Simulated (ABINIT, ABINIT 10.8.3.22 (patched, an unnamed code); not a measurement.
# Quasiparticle gap of Ca2Sn (Fm-3m) in ABINIT

How does a plane-wave GW calculation on Ca2Sn (Fm-3m) run from the first input to the gap?

Main program and level: ABINIT 10.8.3.22 (patched build); PBEsol and many-body steps on it, plane waves.

### Step 1. Starting point

Symmetry: Fm-3m, No. 225, cubic system. Conventional cell: a = 7.561 Å, b = 7.561 Å, c = 7.561 Å, α = 90.00°, β = 90.00°, γ = 90.00°. Nearest to Ca lie 4 Sn at 3.27 Å. Sn has 8 Ca at 3.27 Å nearest. Farther neighbours are not listed.

As a file:

```cif
data_structure
_symmetry_space_group_name_H-M 'Fm-3m'
_symmetry_Int_Tables_number 225
_cell_length_a 7.5611
_cell_length_b 7.5611
_cell_length_c 7.5611
_cell_angle_alpha 90.000
_cell_angle_beta 90.000
_cell_angle_gamma 90.000
_cell_volume 432.26
loop_
_atom_site_label
_atom_site_type_symbol
_atom_site_symmetry_multiplicity
_atom_site_Wyckoff_symbol
_atom_site_fract_x
_atom_site_fract_y
_atom_site_fract_z
_atom_site_occupancy
Ca1 Ca 8 c 0.25000 0.25000 0.75000 1
Sn1 Sn 4 a 0.00000 0.00000 0.00000 1
```

The cell and positions are those that the Materials Project relaxed with its own functionals (PBE, PBE+U or r2SCAN), kept fixed.

### Step 2. Ground state

This step: ABINIT 10.8.3.22 (patched build); DFT, PBEsol, plane waves, norm-conserving pseudopotentials.

The ground-state density comes first.

Input file run.abi:

```
acell 3*1.0 Angstrom
rprim 
  0.000000000000 3.780530860000 3.780530860000
  3.780530860000 0.000000000000 3.780530860000
  3.780530860000 3.780530860000 0.000000000000
ntypat 2
znucl 20 50
natom 3
typat 1 1 2
xred 
  0.750000000000 0.750000000000 0.750000000000
  0.250000000000 0.250000000000 0.250000000000
  0.000000000000 0.000000000000 0.000000000000
pp_dirpath "pseudos"
pseudos "Ca.upf, Sn.upf"
ecut 32
ngkpt 6 6 6
nshiftk 1
shiftk 0 0 0
kptopt 1
chksymbreak 0
nband 22
occopt 1
tolvrs 1e-10
nstep 60
prtwf 0
optforces 0
optstress 0
indata_prefix "in"
outdata_prefix "out"
tmpdata_prefix "tmp"
```

Command:

```
> abinit run.abi > log
```

Numbers of over 12 decimals in the logs are rounded to 6 here.

The program printed:

```text
.Version 10.8.3.22 of ABINIT. v10.8.2 released Aug 2026.

 Symmetries : space group Fm -3 m (#225); Bravais cF (face-center cubic)
================================================================================
 Values of the parameters that define the memory need of the present run
     intxc =       0    ionmov =       0      iscf =       7    lmnmax =       6
     lnmax =       6     mgfft =      54  mpssoang =       3    mqgrid =    3001
     natom =       3  nloc_mem =       1    nspden =       1   nspinor =       1
    nsppol =       1      nsym =      48    n1xccc =    2501    ntypat =       2
    occopt =       1   xclevel =       2
-    mband =          22        mffmem =           1         mkmem =          16
       mpw =        6315          nfft =      157464          nkpt =          16
================================================================================
  Rough estimation (10% accuracy) of disk space for files :
================================================================================

--------------------------------------------------------------------------------
------------- Echo of variables that govern the present computation ------------
--------------------------------------------------------------------------------
 -outvars: echo values of preprocessed input variables --------
            acell      1.8897261259E+00  1.8897261259E+00  1.8897261259E+00 Bohr

      chksymbreak           0
             ecut      3.20000000E+01 Hartree
-          fftalg         112

              ixc     -116133
              kpt      0.00000000E+00  0.00000000E+00  0.00000000E+00
                       1.66666667E-01  0.00000000E+00  0.00000000E+00
                       3.33333333E-01  0.00000000E+00  0.00000000E+00
                       5.00000000E-01  0.00000000E+00  0.00000000E+00
                       1.66666667E-01  1.66666667E-01  0.00000000E+00
                       3.33333333E-01  1.66666667E-01  0.00000000E+00
                       5.00000000E-01  1.66666667E-01  0.00000000E+00
                      -3.33333333E-01  1.66666667E-01  0.00000000E+00
                      -1.66666667E-01  1.66666667E-01  0.00000000E+00
   [... 5 further rows ...]
                      -3.33333333E-01  3.33333333E-01  1.66666667E-01
                      -3.33333333E-01  5.00000000E-01  1.66666667E-01
         kptrlatt        6    0    0      0    6    0      0    0    6
          kptrlen      6.06202751E+01
P           mkmem          16
            natom           3
            nband          22
            ngfft          54      54      54
             nkpt          16
            nstep          60
             nsym          48
           ntypat           2
              occ      2.000000  2.000000  2.000000  2.000000  2.000000  2.000000
                       2.000000  2.000000  2.000000  2.000000  2.000000  2.000000
                       2.000000  2.000000  2.000000  2.000000  2.000000  0.000000
                       0.000000  0.000000  0.000000  0.000000
        optforces           0
        optstress           0
            prtwf           0
            rprim      0.0000000000E+00  3.7805308600E+00  3.7805308600E+00
[...]
spgroup         225

           tolvrs      1.00000000E-10

             xred      7.5000000000E-01  7.5000000000E-01  7.5000000000E-01
[...]
znucl       20.00000   50.00000

================================================================================

 chkinp: Checking input parameters for consistency.

================================================================================
== DATASET  1 ==================================================================
-   mpi_nproc: 1, omp_nthreads: -1 (-1 if OMP is not activated)

--- !DatasetInfo
iteration_state: {dtset: 1, }
dimensions: {natom: 3, nkpt: 16, mband: 22, nsppol: 1, nspinor: 1, nspden: 1, mpw: 6315, }
cutoff_energies: {ecut:  32.0, pawecutdg:  -1.0, }
electrons: {nelect:   3.40000000E+01, charge:   0.00000000E+00, occopt:   1.00000000E+00, tsmear:   1.00000000E-02, }

 Real(R)+Recip(G) space primitive vectors, cartesian coordinates (Bohr,Bohr^-1):
 R(1)=  0.0000000  7.1441679  7.1441679  G(1)= -0.0699872  0.0699872  0.0699872
 R(2)=  7.1441679  0.0000000  7.1441679  G(2)=  0.0699872 -0.0699872  0.0699872
 R(3)=  7.1441679  7.1441679  0.0000000  G(3)=  0.0699872  0.0699872 -0.0699872
 Unit cell volume ucvol=  7.2926431E+02 bohr^3
 Angles (23,13,12)=  6.00000000E+01  6.00000000E+01  6.00000000E+01 degrees

 getcut: wavevector=  0.0000  0.0000  0.0000  ngfft=  54  54  54
         ecut(hartree)=     32.000   => boxcut(ratio)=   2.09960

--- Pseudopotential description ------------------------------------------------
- Ca Generated using ONCVPSP code by D. R. Hamann
- 20.00000  10.00000  180301                  znucl, zion, pspdat
12 -116133 2 -1 1746                          pspcod,pspxc,lmax,lloc,mmax
     nproj     2     2     2
  pspatm : epsatm=   12.46101000
         --- l  ekb(1:nproj) -->
[...]
pspatm: atomic psp has been read  and splines computed

- Sn Generated using ONCVPSP code by D. R. Hamann
- 50.00000  14.00000  180301                  znucl, zion, pspdat
12 -116133 2 -1 1628                          pspcod,pspxc,lmax,lloc,mmax
     nproj     2     2     2
  pspatm : epsatm=   32.44585810
         --- l  ekb(1:nproj) -->
[...]
pspatm: atomic psp has been read  and splines computed

   1.95050786E+03                                ecore*ucvol(ha*bohr**3)
--------------------------------------------------------------------------------

_setup2: Arith. and geom. avg. npw (full set) are    6303.394    6303.384

================================================================================

--- !BeginCycle
iteration_state: {dtset: 1, }
solver: {iscf: 7, nstep: 60, nline: 4, wfoptalg: 0, }
tolerances: {tolvrs: 1.00E-10, }

     iter   Etot(hartree)      deltaE(h)  residm     vres2
 ETOT  1  -155.39743252547    -1.554E+02 4.407E-01 4.341E+01
 ETOT  2  -155.97780519262    -5.804E-01 1.827E-02 6.928E+01
 ETOT  3  -155.98367962829    -5.874E-03 3.956E-03 1.709E+01
 ETOT  4  -155.98508641943    -1.407E-03 2.056E-03 1.522E+00
 ETOT  5  -155.98522720413    -1.408E-04 1.021E-03 1.878E-01
 ETOT  6  -155.98524287722    -1.567E-05 8.114E-04 1.863E-02
 ETOT  7  -155.98524529331    -2.416E-06 4.607E-04 3.998E-04
 ETOT  8  -155.98524543263    -1.393E-07 3.772E-04 3.355E-05
 ETOT  9  -155.98524545092    -1.829E-08 2.796E-04 7.694E-07
 ETOT 10  -155.98524545314    -2.225E-09 1.757E-04 6.837E-08
 ETOT 11  -155.98524545348    -3.356E-10 1.628E-04 4.604E-08
 ETOT 12  -155.98524545353    -4.775E-11 1.293E-04 2.535E-08
 ETOT 13  -155.98524545355    -2.052E-11 1.123E-04 2.149E-10
 ETOT 14  -155.98524545354     2.444E-12 9.694E-05 3.759E-10
 ETOT 15  -155.98524545354     3.013E-12 8.779E-05 4.048E-11

 At SCF step   15       vres2   =  4.05E-11 < tolvrs=  1.00E-10 =>converged.

--- !ResultsGS
iteration_state: {dtset: 1, }
comment   : Summary of ground state results
lattice_vectors:
- [  0.0000000,   7.1441679,   7.1441679, ]
- [  7.1441679,   0.0000000,   7.1441679, ]
- [  7.1441679,   7.1441679,   0.0000000, ]
lattice_lengths: [  10.10338,   10.10338,   10.10338, ]
lattice_angles: [ 60.000,  60.000,  60.000, ] # degrees, (23, 13, 12)
lattice_volume:   7.2926431E+02
convergence: {deltae:  3.013E-12, res2:  4.048E-11, residm:  8.779E-05, diffor:  0.000E+00, }
etotal    :  -1.55985245E+02
entropy   :   0.00000000E+00
fermie    :   1.26466150E-01
cartesian_stress_tensor: null
pressure_GPa: null
xred      :
- [  7.5000E-01,   7.5000E-01,   7.5000E-01, Ca]
- [  2.5000E-01,   2.5000E-01,   2.5000E-01, Ca]
- [  0.0000E+00,   0.0000E+00,   0.0000E+00, Sn]
cartesian_forces: null
force_length_stats: {min: null, max: null, mean: null, }

 Integrated electronic density in atomic spheres:
 ------------------------------------------------
 Atom  Sphere_radius  Integrated_density
[...]
2        2.00000          7.57381583
    3        2.00000         10.54883298
================================================================================

 ----iterations are completed or convergence reached----

 Mean square residual over all n,k,spin=   15.288E-07; max=  87.786E-06
 reduced coordinates (array xred) for    3 atoms
       0.750000000000      0.750000000000      0.750000000000
       0.250000000000      0.250000000000      0.250000000000
       0.000000000000      0.000000000000      0.000000000000
 rms dE/dt=  0.0000E+00; max dE/dt=  0.0000E+00; dE/dt below (all hartree)
    1       0.000000000000      0.000000000000      0.000000000000
    2       0.000000000000      0.000000000000      0.000000000000
    3       0.000000000000      0.000000000000      0.000000000000

 cartesian coordinates (angstrom) at end:
    1      5.670796     5.670796     5.670796
    2      1.890265     1.890265     1.890265
    3      0.000000     0.000000     0.000000
 length scales=  1.889726125908  1.889726125908  1.889726125908 bohr
              =  1.000000000000  1.000000000000  1.000000000000 angstroms
 prteigrs : about to open file out_EIG
 Fermi (or HOMO) energy (hartree) =   0.12647   Average Vxc (hartree)=  -0.31244
 Eigenvalues (hartree) for nkpt=  16  k points:
 kpt#   1, nband= 22, wtk=  0.00463, kpt=  0.0000  0.0000  0.0000 (reduced coord)
  -1.37215   -1.37133   -0.67827   -0.67827   -0.67827   -0.67488   -0.67488   -0.67488
  -0.59313   -0.59313   -0.59313   -0.59268   -0.59268   -0.11435    0.11888    0.11888
   0.11888    0.18613    0.19585    0.19585    0.28973    0.28974
 prteigrs : prtvol=0 or 1, do not print more k-points.

--- !EnergyTerms
iteration_state     : {dtset: 1, }
comment             : Components of total free energy in Hartree
kinetic             :  7.31805042443815E+01
hartree             :  4.26826136243904E+01
xc                  : -3.63086904926937E+01
Ewald energy        : -8.68763207904169E+01
psp_core            :  2.67462403830987E+00
local_psp           : -1.35704971063404E+02
non_local_psp       : -1.56330050141078E+01
total_energy        : -1.55985245453541E+02
total_energy_eV     : -4.24457476271045E+03
band_energy         : -1.91221219501418E+01

== END DATASET(S) ==============================================================
================================================================================

 -outvars: echo values of variables after computation  --------
           etotal     -1.5598524545E+02
            nband          22
             nkpt          16
          spgroup         225
 [... the other variables as echoed above ...]

 Calculation completed.
```

Wall time 2 min (1 MPI rank of Arm Neoverse V1, shared host); peak memory 0.13 GiB.

Numbers from this step:

* total energy: -4244.5748 eV
* gap: 0.6313 eV
* k of the valence top: 0.5, 0, 0
* k of the conduction bottom: 0.5, 0.5, 0
* least direct gap: 0.6953 eV

The gap is indirect, with the least direct gap 0.06 eV higher.

### Step 3. Empty states on the mesh, 2×2×2 mesh, 210 bands

The sums over transitions need many empty states on a uniform mesh; this step solves for them.

run.abi: that of step 2 with these lines changed.

```diff
@@ -16,3 +16,3 @@
 ecut 32
-ngkpt 6 6 6
+ngkpt 2 2 2
 nshiftk 1
@@ -21,9 +21,10 @@
 chksymbreak 0
-nband 22
-occopt 1
-tolvrs 1e-10
+iscf -2
+irdden 1
+istwfk *1
+nband 210
+nbdbuf 18
+tolwfr 1e-09
 nstep 60
-prtwf 0
-optforces 0
-optstress 0
+prtvol 0
 indata_prefix "in"
```

Command:

```
> abinit run.abi > log
```

The program printed:

```text
.Version 10.8.3.22 of ABINIT. v10.8.2 released Aug 2026.

 Symmetries : space group Fm -3 m (#225); Bravais cF (face-center cubic)
[... echo of the input left out ...]
== DATASET  1 ==================================================================
-   mpi_nproc: 1, omp_nthreads: -1 (-1 if OMP is not activated)

--- !DatasetInfo
iteration_state: {dtset: 1, }
dimensions: {natom: 3, nkpt: 3, mband: 210, nsppol: 1, nspinor: 1, nspden: 1, mpw: 6346, }
cutoff_energies: {ecut:  32.0, pawecutdg:  -1.0, }
electrons: {nelect:   3.40000000E+01, charge:   0.00000000E+00, occopt:   1.00000000E+00, tsmear:   1.00000000E-02, }

 Real(R)+Recip(G) space primitive vectors, cartesian coordinates (Bohr,Bohr^-1):
 R(1)=  0.0000000  7.1441679  7.1441679  G(1)= -0.0699872  0.0699872  0.0699872
 R(2)=  7.1441679  0.0000000  7.1441679  G(2)=  0.0699872 -0.0699872  0.0699872
 R(3)=  7.1441679  7.1441679  0.0000000  G(3)=  0.0699872  0.0699872 -0.0699872
 Unit cell volume ucvol=  7.2926431E+02 bohr^3
 Angles (23,13,12)=  6.00000000E+01  6.00000000E+01  6.00000000E+01 degrees

 getcut: wavevector=  0.0000  0.0000  0.0000  ngfft=  54  54  54
         ecut(hartree)=     32.000   => boxcut(ratio)=   2.09960

--- Pseudopotential description ------------------------------------------------
- Ca Generated using ONCVPSP code by D. R. Hamann
- 20.00000  10.00000  180301                  znucl, zion, pspdat
12 -116133 2 -1 1746                          pspcod,pspxc,lmax,lloc,mmax
     nproj     2     2     2
  pspatm : epsatm=   12.46101000
         --- l  ekb(1:nproj) -->
             0   10.054847    0.973777
             1    2.998958    0.458102
             2   -3.447298   -1.091650
 pspatm: atomic psp has been read  and splines computed

- Sn Generated using ONCVPSP code by D. R. Hamann
- 50.00000  14.00000  180301                  znucl, zion, pspdat
12 -116133 2 -1 1628                          pspcod,pspxc,lmax,lloc,mmax
     nproj     2     2     2
  pspatm : epsatm=   32.44585810
         --- l  ekb(1:nproj) -->
[...]
pspatm: atomic psp has been read  and splines computed

--------------------------------------------------------------------------------

================================================================================
 prteigrs : about to open file out_EIG
 Non-SCF case, kpt    1 (  0.00000  0.00000  0.00000), residuals and eigenvalues=
  2.54E-10  1.69E-10  8.32E-11  9.16E-11  2.27E-10  9.25E-11  9.07E-11  1.32E-10
  1.23E-10  1.80E-10  3.36E-10  4.79E-10  4.31E-10  2.57E-10  1.04E-10  4.06E-10
  8.39E-10  4.68E-11  3.99E-11  8.40E-10  7.57E-11  6.54E-10  9.63E-10  7.25E-11
[...]
6.06E-04  1.06E-03
 -1.3721E+00 -1.3713E+00 -6.7827E-01 -6.7827E-01 -6.7827E-01 -6.7488E-01
 -6.7488E-01 -6.7488E-01 -5.9313E-01 -5.9313E-01 -5.9313E-01 -5.9268E-01
 -5.9268E-01 -1.1435E-01  1.1888E-01  1.1888E-01  1.1888E-01  1.8613E-01
[...]
2.8996E+00  2.8996E+00  2.9449E+00  2.9461E+00  2.9461E+00  2.9461E+00
  2.9896E+00  2.9897E+00  2.9898E+00  3.0463E+00  3.0471E+00  3.0498E+00
 prteigrs : prtvol=0 or 1, do not print more k-points.

--- !ResultsGS
iteration_state: {dtset: 1, }
comment   : Summary of ground state results
lattice_vectors:
- [  0.0000000,   7.1441679,   7.1441679, ]
- [  7.1441679,   0.0000000,   7.1441679, ]
- [  7.1441679,   7.1441679,   0.0000000, ]
lattice_lengths: [  10.10338,   10.10338,   10.10338, ]
lattice_angles: [ 60.000,  60.000,  60.000, ] # degrees, (23, 13, 12)
lattice_volume:   7.2926431E+02
convergence: {deltae:  0.000E+00, res2:  0.000E+00, residm:  9.965E-10, diffor:  0.000E+00, }
etotal    :  -1.55985245E+02
entropy   :   0.00000000E+00
fermie    :   1.26466150E-01
cartesian_stress_tensor: null
pressure_GPa: null
xred      :
- [  7.5000E-01,   7.5000E-01,   7.5000E-01, Ca]
- [  2.5000E-01,   2.5000E-01,   2.5000E-01, Ca]
- [  0.0000E+00,   0.0000E+00,   0.0000E+00, Sn]
cartesian_forces: null
force_length_stats: {min: null, max: null, mean: null, }

 Integrated electronic density in atomic spheres:
 ------------------------------------------------
 Atom  Sphere_radius  Integrated_density
[...]
================================================================================

 ----iterations are completed or convergence reached----

 Mean square residual over all n,k,spin=   37.806E-11; max=  99.654E-11
 reduced coordinates (array xred) for    3 atoms
[...]
0.250000000000      0.250000000000      0.250000000000
       0.000000000000      0.000000000000      0.000000000000

 cartesian coordinates (angstrom) at end:
    1      5.670796     5.670796     5.670796
    2      1.890265     1.890265     1.890265
    3      0.000000     0.000000     0.000000
 length scales=  1.889726125908  1.889726125908  1.889726125908 bohr
              =  1.000000000000  1.000000000000  1.000000000000 angstroms
 prteigrs : about to open file out_EIG
 Eigenvalues (hartree) for nkpt=   3  k points:
 kpt#   1, nband=210, wtk=  0.12500, kpt=  0.0000  0.0000  0.0000 (reduced coord)
[...]
2.81014    2.81014    2.84240    2.87963    2.87963    2.87963    2.89955    2.89955
   2.94494    2.94612    2.94612    2.94614    2.98960    2.98967    2.98984    3.04630
   3.04712    3.04985
 prteigrs : prtvol=0 or 1, do not print more k-points.

== END DATASET(S) ==============================================================
================================================================================

 -outvars: echo values of variables after computation  --------
            nband         210
             nkpt           3
          spgroup         225
 [... the other variables as echoed above ...]

 Calculation completed.
```

The job ended after 2.9 min (1 MPI rank; peak memory 0.16 GiB).

This step gave:

```yaml
gap: 0.6313 eV
k_of_the_valence_top: 0.5, 0, 0
k_of_the_conduction_bottom: 0.5, 0.5, 0
least_direct_gap: 0.6953 eV
k_points_computed: 3
lowest_point_of_the_top_converged_band_above_the_valence_top: 70.8620 eV
```

On this mesh the gap is 0.631 eV.

(Part 1 of 2 ends here.)

[Paths, hosts, dates, memory and timing lines, banners, echoed tables and standing remarks are left out of the program output.]

[Logs are printed without paths, hosts, clocks, repeated set-up lines and the standing remarks that a program may print on its own settings, such as how far it seeks lower states.]

[Runs of the session that timed out or met a known fault of the program may be left out.]

[Hosts, paths, dates, database ids (printed as entryN), source tags and the programs' standing remarks are cut or masked in the printed files.]

[G0W0 gaps are taken among the corrected bands and points alone; a level outside them can change the order at an edge.]

[Where the unnamed code stands beside ABINIT at settings called matched, ABINIT's density can come from a denser mesh and the files from another edition; pairs whose starting gaps differed by over 0.03 eV were left out, so agreement reads better than it is.]
